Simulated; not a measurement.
# CaO (Fm-3m): Hf_Ca, q = 0

One charge state (0) of a substitutional impurity in CaO (Fm-3m), run in a cell of 54 host atoms with 1 Ca taken out and 1 Hf put in.

Method: plane-wave PAW DFT, r2SCAN; relaxation and single points of a defect supercell.

## 1. The starting structure

The cell holds 54 atoms: 26 Ca, 27 O and 1 Hf. Its edges and angles: a = 10.173 Å, b = 10.173 Å, c = 10.173 Å, α = 60.0°, β = 60.0°, γ = 60.0°. It derives from CaO (space group Fm-3m). Nearest the centre at fractional (0.667, 0.667, 0.333): Hf51 at 0.00 Å, O32 at 2.40 Å, O28 at 2.40 Å, O44 at 2.40 Å, O34 at 2.40 Å, O46 at 2.40 Å, O50 at 2.40 Å, Ca45 at 3.39 Å.

As a file:

```xyz
54
Lattice="0.0000 7.1931 7.1931 7.1931 0.0000 7.1931 7.1931 7.1931 0.0000" Properties=species:S:1:pos:R:3 pbc="T T T"
Ca    0.0000    0.0000    0.0000
O     2.3977    2.3977    2.3977
Ca    2.3977    2.3977    0.0000
O     4.7954    4.7954    2.3977
Ca    4.7954    4.7954    0.0000
O     7.1931    7.1931    2.3977
Ca    2.3977    0.0000    2.3977
O     4.7954    2.3977    4.7954
Ca    4.7954    2.3977    2.3977
O     7.1931    4.7954    4.7954
Ca    7.1931    4.7954    2.3977
O     9.5908    7.1931    4.7954
Ca    4.7954    0.0000    4.7954
O     7.1931    2.3977    7.1931
Ca    7.1931    2.3977    4.7954
O     9.5908    4.7954    7.1931
Ca    9.5908    4.7954    4.7954
O    11.9885    7.1931    7.1931
Ca    0.0000    2.3977    2.3977
O     2.3977    4.7954    4.7954
Ca    2.3977    4.7954    2.3977
O     4.7954    7.1931    4.7954
Ca    4.7954    7.1931    2.3977
O     7.1931    9.5908    4.7954
Ca    2.3977    2.3977    4.7954
O     4.7954    4.7954    7.1931
Ca    4.7954    4.7954    4.7954
O     7.1931    7.1931    7.1931
Ca    7.1931    7.1931    4.7954
O     9.5908    9.5908    7.1931
Ca    4.7954    2.3977    7.1931
O     7.1931    4.7954    9.5908
Ca    7.1931    4.7954    7.1931
O     9.5908    7.1931    9.5908
Ca    9.5908    7.1931    7.1931
O    11.9885    9.5908    9.5908
Ca    0.0000    4.7954    4.7954
O     2.3977    7.1931    7.1931
Ca    2.3977    7.1931    4.7954
O     4.7954    9.5908    7.1931
Ca    4.7954    9.5908    4.7954
O     7.1931   11.9885    7.1931
Ca    2.3977    4.7954    7.1931
O     4.7954    7.1931    9.5908
Ca    4.7954    7.1931    7.1931
O     7.1931    9.5908    9.5908
Ca    7.1931    9.5908    7.1931
O     9.5908   11.9885    9.5908
Ca    4.7954    4.7954    9.5908
O     7.1931    7.1931   11.9885
Hf    7.1931    7.1931    9.5908
O     9.5908    9.5908   11.9885
Ca    9.5908    9.5908    9.5908
O    11.9885   11.9885   11.9885
```

The host's dielectric constants go in as inputs: 3.85 for the electrons alone, 16.67 with the ions, computed on the host (DFPT, PBEsol, on the r2SCAN cell), and a cell off the functional's own equilibrium shifts the ionic part.

The cell's shortest repeat is 10.2 Å.

## 2. Geometry, r2SCAN

Each atom starts 0.05 Å or so off its site in a random direction: a symmetric start keeps its symmetry, and would miss off-centre moves and Jahn–Teller distortions. Forces are taken at one point at (¼, ¼, ¼).

The input, q0.relax/input.yaml:

```yaml
crystal:
  lattice:
    - [0.0, 2.39769239, 2.39769239]
    - [2.39769239, 0.0, 2.39769239]
    - [2.39769239, 2.39769239, 0.0]
  atoms:
    - { symbol: Ca, position: [0.0, 0.0, 0.0] }
    - { symbol: O, position: [0.5, 0.5, 0.5] }
  supercell: [3, 3, 3]
  defects: [{ substitution: { at: 50, symbol: Hf } }]
basis:
  ecutwfc: 500
  xc_grid: 2
hamiltonian:
  xc: r2scan
  pseudopotentials: { kind: paw, paw: { folder: soft_1 } }
kpoints:
  mp_grid: { grid: [1, 1, 1], shift: [0.25, 0.25, 0.25] }
scf:
  occupations: { method: fixed }
  max_iter: 60
output:
  forces: true
  charged_corrections: { epsilon: 3.85, static_epsilon: 16.67 }
relax:
  f_tol: 0.02
  max_steps: 80
  random_displacement: { amplitude: 0.05, seed: 2866 }
checkpoint:
  write: "../q0.relax.run"
  compress: false
  write_wavefunctions: true
  write_every: 100000
```

Run with:

```bash
dft run input.yaml --threads 4 --pin off --max-ram 15073MiB --backend cpu --events-out ev --progress --plain --runs-dir out
```

Numbers of over 12 decimals in the logs are rounded to 6 here.

Log:

```text
[... repeated set-up lines and file paths are left out, and long positions are rounded to six places ...]
Engine: dft, aarch64-unknown-linux-gnu
Pseudopotentials: kind: paw
Pseudopotential: Ca, paw, valence charge 10, recommended cutoff 500 eV (meta_gga), soft_1/Ca.paw
Pseudopotential: O, paw, valence charge 6, recommended cutoff 500 eV (meta_gga), soft_1/O.paw
Pseudopotential: Hf, paw, valence charge 26, recommended cutoff 500 eV (meta_gga), soft_1/Hf.paw
Functional definition: r2SCAN
  parameter k0 = 0.174
  parameter k1 = 0.065
  parameter a1 = 4.9479
  exchange = r2scan_x(k0 = k0, k1 = k1, a1 = a1)
  correlation = r2scan_c
Crystal: 54 atoms, lattice volume = 744.345 Å³
Basis set: ecut = 500 eV, 18883 PW (Γ), exchange–correlation on 150×150×150 points (8 copies of the dense FFT grid, shifted against one another)
Bands: 278, of which v1, the nominal top of the filled ones, is band 224 counted from 1 (223 counted from 0)
Symmetry: 1 space group operations
k-points: 1
Non-local potential: Ca, projectors of the file, l = 0: 3, l = 1: 2, l = 2: 2
Non-local potential: O, projectors of the file, l = 0: 2, l = 1: 2, l = 2: 1
Non-local potential: Hf, projectors of the file, l = 0: 3, l = 1: 2, l = 2: 2, l = 3: 3
PAW form: soft (Blöchl's): semilocal exchange-correlation on the pseudo side does not see the compensation charge
PAW frozen core: Ca, regenerated for the run's functional (the file was generated under x = pbe(κ = 0.804, μ = 0.219515), c = pbe(β = 0.066725))
PAW frozen core: O, regenerated for the run's functional (the file was generated under x = pbe(κ = 0.804, μ = 0.219515), c = pbe(β = 0.066725))
PAW frozen core: Hf, regenerated for the run's functional (the file was generated under x = pbe(κ = 0.804, μ = 0.219515), c = pbe(β = 0.066725))
PAW one-centre angular grid: Ca, 302 points (default); XC on 160 Gauss nodes
PAW one-centre angular grid: O, 302 points (default); XC on 160 Gauss nodes
PAW one-centre angular grid: Hf, 974 points (default); XC on 224 Gauss nodes
Initial density: superposition of atomic densities (chi_scale 0.1, normalization cell, long waves kept (reshape's long-wave potential 0.14 eV rms))
Initial wavefunctions: pseudopotential atomic-orbital guess
Functional: x = r2scan, c = r2scan; τ floored in thin density (d = 2e-4 eV/Å³)
SCF iter   1: F=—  HF=-78553.973376 eV  |F-HF|=—  |Δ(HF+E_count)|=         —  Δρ=9.31e-2  dr2=5.62e1  dr2_τ=1.36e0  ethr=3.10e-3  ⟨swp⟩=5.0  Hψ=1156  notcnv=0  defer=52
preconditioner: auto → Resta (q_TF=auto, 2.507 Å⁻¹)  ε∞=3.2  [insulator: Δε(μ)=0.019 eV  Ē_g=17.939 eV  n_scr=180 (ndim 8)  ℏωp=26.8 eV  f_vac=0.000  ε∞_Penn≈3.2]
SCF iter   2: F=—  HF=-78547.831231 eV  |F-HF|=—  |Δ(HF+E_count)|=    6.14e0  Δρ=3.75e-2  dr2=1.19e1  dr2_τ=1.97e0  ethr=3.10e-3  ⟨swp⟩=4.0  Hψ=850  notcnv=0  defer=47
SCF iter   3: F=—  HF=-78547.168881 eV  |F-HF|=—  |Δ(HF+E_count)|=   6.62e-1  Δρ=1.93e-2  dr2=2.82e0  dr2_τ=1.97e-1  ethr=2.66e-3  ⟨swp⟩=4.0  Hψ=430  notcnv=0  defer=48
SCF iter   4: F=—  HF=-78548.288898 eV  |F-HF|=—  |Δ(HF+E_count)|=    1.12e0  Δρ=1.23e-2  dr2=1.34e0  dr2_τ=1.34e-1  ethr=6.30e-4  ⟨swp⟩=4.0  Hψ=530  notcnv=0  defer=52
SCF iter   5: F=—  HF=-78548.136709 eV  |F-HF|=—  |Δ(HF+E_count)|=   1.52e-1  Δρ=3.68e-3  dr2=7.66e-2  dr2_τ=8.08e-3  ethr=2.98e-4  ⟨swp⟩=4.0  Hψ=464  notcnv=0  defer=52
SCF iter   6: F=—  HF=-78548.161822 eV  |F-HF|=—  |Δ(HF+E_count)|=   2.51e-2  Δρ=1.03e-2  dr2=7.13e-1  dr2_τ=4.51e-2  ethr=1.71e-5  ⟨swp⟩=2.0  Hψ=525  notcnv=0  defer=52
SCF iter   7: F=—  HF=-78548.157257 eV  |F-HF|=—  |Δ(HF+E_count)|=   4.57e-3  Δρ=2.01e-3  dr2=2.67e-2  dr2_τ=3.04e-3  ethr=1.71e-5  ⟨swp⟩=3.0  Hψ=460  notcnv=0  defer=52
SCF iter   8: F=—  HF=-78548.158004 eV  |F-HF|=—  |Δ(HF+E_count)|=   7.47e-4  Δρ=1.54e-3  dr2=1.54e-2  dr2_τ=6.03e-4  ethr=5.97e-6  ⟨swp⟩=3.0  Hψ=313  notcnv=0  defer=52
SCF iter   9: F=—  HF=-78548.157923 eV  |F-HF|=—  |Δ(HF+E_count)|=   8.04e-5  Δρ=1.30e-3  dr2=1.11e-2  dr2_τ=5.00e-4  ethr=3.44e-6  ⟨swp⟩=2.0  Hψ=459  notcnv=0  defer=51
SCF iter  10: F=—  HF=-78548.157779 eV  |F-HF|=—  |Δ(HF+E_count)|=   1.44e-4  Δρ=9.09e-4  dr2=5.51e-3  dr2_τ=2.59e-4  ethr=2.48e-6  ⟨swp⟩=2.0  Hψ=238  notcnv=0  defer=47
SCF iter  11: F=—  HF=-78548.159047 eV  |F-HF|=—  |Δ(HF+E_count)|=   1.27e-3  Δρ=5.13e-4  dr2=1.76e-3  dr2_τ=8.32e-5  ethr=1.23e-6  ⟨swp⟩=2.0  Hψ=502  notcnv=0  defer=47
SCF iter  12: F=—  HF=-78548.159017 eV  |F-HF|=—  |Δ(HF+E_count)|=   3.05e-5  Δρ=2.76e-4  dr2=4.90e-4  dr2_τ=2.50e-5  ethr=3.92e-7  ⟨swp⟩=2.0  Hψ=457  notcnv=0  defer=49
SCF iter  13: F=—  HF=-78548.159081 eV  |F-HF|=—  |Δ(HF+E_count)|=   6.44e-5  Δρ=5.83e-4  dr2=2.24e-3  dr2_τ=1.21e-4  ethr=1.09e-7  ⟨swp⟩=3.0  Hψ=460  notcnv=0  defer=52  recentre
SCF iter  14: F=—  HF=-78548.159022 eV  |F-HF|=—  |Δ(HF+E_count)|=   5.91e-5  Δρ=3.38e-4  dr2=7.20e-4  dr2_τ=2.33e-5  ethr=1.09e-7  ⟨swp⟩=3.0  Hψ=460  notcnv=0  defer=49
SCF iter  15: F=—  HF=-78548.159022 eV  |F-HF|=—  |Δ(HF+E_count)|=   2.13e-7  Δρ=1.96e-4  dr2=2.39e-4  dr2_τ=7.46e-6  ethr=1.09e-7  ⟨swp⟩=2.0  Hψ=234  notcnv=0  defer=49
SCF iter  16: F=—  HF=-78548.159021 eV  |F-HF|=—  |Δ(HF+E_count)|=   9.31e-7  Δρ=1.02e-4  dr2=6.99e-5  dr2_τ=2.99e-6  ethr=5.33e-8  ⟨swp⟩=2.0  Hψ=457  notcnv=0  defer=51
SCF iter  17: F=—  HF=-78548.159023 eV  |F-HF|=—  |Δ(HF+E_count)|=   1.63e-6  Δρ=1.36e-4  dr2=1.24e-4  dr2_τ=6.05e-6  ethr=1.56e-8  ⟨swp⟩=2.0  Hψ=457  notcnv=0  defer=52
SCF iter  18: F=-78548.159019 eV  HF=-78548.159021 eV  |F-HF|=1.91e-6  |Δ(HF+E_count)|=   1.21e-6  Δρ=3.11e-5  dr2=6.63e-6  dr2_τ=2.77e-7  ethr=2.23e-9  ⟨swp⟩=2.0  Hψ=821  notcnv=0
SCF 1 converged in 18 iterations: F = -78548.159019 eV  dr2 = 6.63e-6
  greatest PAW one-centre occupation: 0.999 electrons in one spin orbital (limit 2), on the Hf atom at site 50 (counted from 0), in its partial waves of l = 3
relax step   1: F+E_penalty+E_count = -78548.15901942 eV  Δ(F+E_penalty+E_count) = +0.000e0 eV  max|allowed force component| = 1.749e0 eV/Å  Δτ_max = 0.0000 Å  (18 SCF iters, dr2 threshold 1.00e-5 eV, accepted)
[... the SCF cycles and remarks between the steps are left out from here to the last step ...]
relax step   2: F+E_penalty+E_count = -78549.20780799 eV  Δ(F+E_penalty+E_count) = -1.049e0 eV  max|allowed force component| = 7.589e-1 eV/Å  Δτ_max = 0.1949 Å  (7 SCF iters, dr2 threshold 1.00e-4 eV, accepted)
relax step   3: F+E_penalty+E_count = -78549.58738329 eV  Δ(F+E_penalty+E_count) = -3.796e-1 eV  max|allowed force component| = 3.417e-1 eV/Å  Δτ_max = 0.1277 Å  (7 SCF iters, dr2 threshold 3.60e-5 eV, accepted)
relax step   4: F+E_penalty+E_count = -78549.64358465 eV  Δ(F+E_penalty+E_count) = -5.620e-2 eV  max|allowed force component| = 1.959e-1 eV/Å  Δτ_max = 0.0611 Å  (6 SCF iters, dr2 threshold 2.20e-5 eV, accepted)
relax step   5: F+E_penalty+E_count = -78549.66268582 eV  Δ(F+E_penalty+E_count) = -1.910e-2 eV  max|allowed force component| = 4.892e-2 eV/Å  Δτ_max = 0.0276 Å  (5 SCF iters, dr2 threshold 7.78e-6 eV, accepted)
relax step   6: F+E_penalty+E_count = -78549.66408074 eV  Δ(F+E_penalty+E_count) = -1.395e-3 eV  max|allowed force component| = 3.114e-2 eV/Å  Δτ_max = 0.0052 Å  (7 SCF iters, accepted)
relax step   7: F+E_penalty+E_count = -78549.66518526 eV  Δ(F+E_penalty+E_count) = -1.105e-3 eV  max|allowed force component| = 2.169e-2 eV/Å  Δτ_max = 0.0073 Å  (7 SCF iters, accepted)
relax step   8: F+E_penalty+E_count = -78549.66252930 eV  Δ(F+E_penalty+E_count) = +2.656e-3 eV  max|allowed force component| = 8.516e-2 eV/Å  Δτ_max = 0.0215 Å  (8 SCF iters, rejected (line search))
SCF iter   1: F=—  HF=-78549.660884 eV  |F-HF|=—  |Δ(HF+E_count)|=         —  Δρ=7.27e-4  dr2=3.13e-3  dr2_τ=3.57e-2  ethr=1.64e-5  ⟨swp⟩=5.0  Hψ=506  notcnv=0  defer=52
SCF iter   2: F=—  HF=-78549.664423 eV  |F-HF|=—  |Δ(HF+E_count)|=   3.54e-3  Δρ=3.31e-4  dr2=6.66e-4  dr2_τ=6.81e-5  ethr=6.98e-7  ⟨swp⟩=2.0  Hψ=524  notcnv=0  defer=52
SCF iter   3: F=—  HF=-78549.664415 eV  |F-HF|=—  |Δ(HF+E_count)|=   7.92e-6  Δρ=1.48e-4  dr2=1.28e-4  dr2_τ=2.05e-5  ethr=1.49e-7  ⟨swp⟩=2.0  Hψ=428  notcnv=0  defer=52
SCF iter   4: F=—  HF=-78549.664426 eV  |F-HF|=—  |Δ(HF+E_count)|=   1.11e-5  Δρ=4.58e-5  dr2=1.20e-5  dr2_τ=1.83e-6  ethr=2.85e-8  ⟨swp⟩=2.0  Hψ=349  notcnv=0  defer=45
SCF iter   5: F=—  HF=-78549.665901 eV  |F-HF|=—  |Δ(HF+E_count)|=   1.48e-3  Δρ=1.17e-5  dr2=7.95e-7  dr2_τ=1.51e-7  ethr=2.67e-9  ⟨swp⟩=2.0  Hψ=429  notcnv=0  defer=45
SCF iter   6: F=-78549.665902 eV  HF=-78549.665902 eV  |F-HF|=1.62e-8  |Δ(HF+E_count)|=   4.46e-7  Δρ=3.98e-6  dr2=7.95e-8  dr2_τ=9.97e-9  ethr=2.23e-11  ⟨swp⟩=3.0  Hψ=935  notcnv=0
SCF 9 converged in 6 iterations: F = -78549.665902 eV  dr2 = 7.95e-8
relax step   9: F+E_penalty+E_count = -78549.66590187 eV  Δ(F+E_penalty+E_count) = -7.166e-4 eV  max|allowed force component| = 5.998e-3 eV/Å  Δτ_max = 0.0083 Å  (6 SCF iters, accepted)
NSCF: frozen V_eff on 1 k-points
the band table was solved once a step of the walk had ended and its energy, with any forces and stress, was formed, with the checks that follow a solve (1257 applications of the Hamiltonian). They found nothing against the state; [...]
iter 1 solved again at ethr=1.78e-11 eV; its pass at ethr=3.10e-3 eV (dr2=7.98e-8 eV) is discarded
SCF iter   1: F=—  HF=-78549.665902 eV  |F-HF|=—  |Δ(HF+E_count)|=         —  Δρ=3.98e-6  dr2=7.95e-8  dr2_τ=9.97e-9  ethr=1.78e-11  ⟨swp⟩=2.0  Hψ=801  notcnv=0
SCF iter   2: F=-78549.665902 eV  HF=-78549.665902 eV  |F-HF|=1.39e-8  |Δ(HF+E_count)|=   2.65e-8  Δρ=2.24e-6  dr2=2.29e-8  dr2_τ=3.72e-9  ethr=1.77e-11  ⟨swp⟩=4.0  Hψ=731  notcnv=0
SCF 10 converged in 2 iterations: F = -78549.665902 eV  dr2 = 2.29e-8
NSCF: frozen V_eff on 1 k-points
the band table was solved once a step of the walk had ended and its energy, with any forces and stress, was formed, with the checks that follow a solve (887 applications of the Hamiltonian). They found nothing against the state; [...]
SCF converged after 2 iterations
Free energy (F): -78549.665902 eV
Harris-Foulkes:  -78549.665902 eV  (|F-HF|=1.39e-8)
Internal energy: -78549.665902 eV  (E = F + TS)
E sigma→0 (E₀):  -78549.665902 eV
Fermi energy:    12.161367 eV
--- Per-component energies (eV) ---
  E_band       = -3064.540705
  E_kinetic    = 11673.889538
  E_local      = -32520.138574  (includes V_loc(G=0)·N_el)
  E_nonlocal   = 3784.077631
  E_hartree    = 12200.880640
  E_xc         = -5526.305050
  E_vxc        = -7791.943097  (∫ρ·V_xc dr)
  E_paw        = -34817.190237  (= ΣΔE_a)
  E_vpaw       = -3087.622583  (= ΣTr[D̂ρ^β])
  E_aug_tail   = 0.007427  (compensation charges beyond the density's cutoff)
  E_vtau       = 475.431631  (kinetic-family band-sum trace: ∫τ·v_τ [+ j·A + Jᵃ·Aᵃ] dr)
  E_ewald      = -33338.609117
  E_core_change = -6.278160  (= ΣΔE_core)
  E_smearing   = -0.000000  (= −TS)
  E_closure    = -0.000000  (closes the sum)
  Σ components = -78549.665902   (vs F -78549.665902, Δ=0.00e0)
--- Forces (eV/Å), atoms counted from 1 ---
  atom   1  Ca    -0.00079868    -0.00238944     0.00366282
  atom   2  O     -0.00204143     0.00014161    -0.00179824
  [... 25 atoms left out ...]
  atom  28  O     -0.00006216     0.00405261    -0.00533246
  [... 3 atoms left out ...]
  atom  32  O     -0.00111438    -0.00203180     0.00170298
  [... 1 atom left out ...]
  atom  34  O      0.00006067     0.00041179    -0.00074254
  atom  35  Ca     0.00188067    -0.00225427    -0.00157940
  [... 8 atoms left out ...]
  atom  44  O     -0.00425593    -0.00211391    -0.00384227
  atom  45  Ca     0.00081080    -0.00369133    -0.00237704
  atom  46  O      0.00097645     0.00170965    -0.00657353
  [... 2 atoms left out ...]
  atom  49  Ca    -0.00089049    -0.00127059    -0.00336366
  atom  50  O      0.00228867    -0.00300319     0.00263494
  atom  51  Hf     0.00160493    -0.00406312    -0.00349803
  [... 3 atoms left out ...]
  max |Σ_I F_I| component: 5.12e-2 eV/Å
--- Band table (eV) ---
  k-point 0: bands = ["-53.9310", "-31.3861", "-31.3765", "-31.2931", [... 270 left out ...] "16.0070", "16.0379", "16.1133", "16.1246"]
--- Relaxed structure (9 steps of the walk, 8 accepted, 0 SCFs on fresh bases) ---
  F+E_penalty+E_count = -78549.66590187 eV   max|allowed force component| = 5.998e-3 eV/Å
  atoms:
    - { symbol: Ca, position: [0.000928, 0.001334, -0.000193] }
    - { symbol: O, position: [0.166371, 0.166969, 0.165742] }
    [... 25 atoms left out ...]
    - { symbol: O, position: [0.515862, 0.516521, 0.481038] }
    [... 3 atoms left out ...]
    - { symbol: O, position: [0.511815, 0.818493, 0.183268] }
    [... 1 atom left out ...]
    - { symbol: O, position: [0.513807, 0.820843, 0.484053] }
    - { symbol: Ca, position: [0.332936, 0.665602, 0.668562] }
    [... 8 atoms left out ...]
    - { symbol: O, position: [0.818283, 0.512248, 0.183033] }
    - { symbol: Ca, position: [0.666409, 0.331396, 0.333590] }
    - { symbol: O, position: [0.820303, 0.514586, 0.483765] }
    [... 2 atoms left out ...]
    - { symbol: Ca, position: [0.667366, 0.667868, -0.001746] }
    - { symbol: O, position: [0.816268, 0.816550, 0.185940] }
    - { symbol: Hf, position: [0.666071, 0.666513, 0.333524] }
    [... 3 atoms left out ...]
```

Elapsed: 2.3 min, on 4 threads of Arm Neoverse V2, shared host; peak memory 2 GiB; 9 min of CPU time.

The steps of the relaxation:

| step | energy less that of the first step (eV) | largest force component (eV/Å) |
| --- | --- | --- |
| 1 | 0.0000 | 1.7493 |
| 2 | -1.0488 | 0.7589 |
| 3 | -1.4284 | 0.3417 |
| 4 | -1.4846 | 0.1959 |
| 5 | -1.5037 | 0.0489 |
| 6 | -1.5051 | 0.0311 |
| 7 | -1.5062 | 0.0217 |
| 8 | -1.5035 | 0.0852 |
| 9 | -1.5069 | 0.0060 |

Relaxation step 8 was tried and not accepted.

The atoms that moved most (Å, from the sites as typed, ahead of the random displacement, the mean shift of all atoms taken out):

| atom | dx | dy | dz | length |
| --- | --- | --- | --- | --- |
| O28 | -0.018 | -0.019 | 0.239 | 0.240 |
| O50 | 0.018 | 0.019 | -0.238 | 0.239 |
| O32 | 0.012 | 0.208 | -0.016 | 0.209 |
| O46 | -0.012 | -0.207 | 0.017 | 0.208 |
| O44 | 0.205 | 0.013 | -0.014 | 0.206 |
| O34 | -0.205 | -0.012 | 0.015 | 0.206 |
| Ca29 | -0.008 | -0.009 | -0.023 | 0.026 |
| Ca1 | 0.008 | 0.008 | 0.022 | 0.025 |

The largest force component ends at 0.0060 eV/Å, within the tolerance of 0.02 eV/Å. The energy fell by 1.51 eV, counted from the randomly displaced start.

Neighbours of Hf51 at the end:

| atom | distance (Å) |
| --- | --- |
| O28 | 2.160 |
| O50 | 2.160 |
| O46 | 2.190 |
| O32 | 2.190 |
| O44 | 2.192 |
| O34 | 2.193 |
| Ca53 | 3.397 |
| Ca49 | 3.397 |
| Ca13 | 3.398 |
| Ca35 | 3.399 |
| Ca37 | 3.399 |
| Ca47 | 3.399 |
| Ca9 | 3.404 |
| Ca21 | 3.404 |
| Ca39 | 3.406 |
| Ca45 | 3.407 |

(Part 1 of 2 ends here.)

[Logs are printed without paths, hosts, clocks, repeated set-up lines and the standing remarks that a program may print on its own settings, such as how far it seeks lower states.]

[Hosts, paths, dates, database ids (printed as entryN), source tags and the programs' standing remarks are cut or masked in the printed files.]

[A defect's name tells the site on which it was built; relaxed atoms can leave that site.]

[For some hosts the program warned that the k-mesh of the response run may be too coarse for force constants and the static dielectric constant; such warnings are not shown here.]
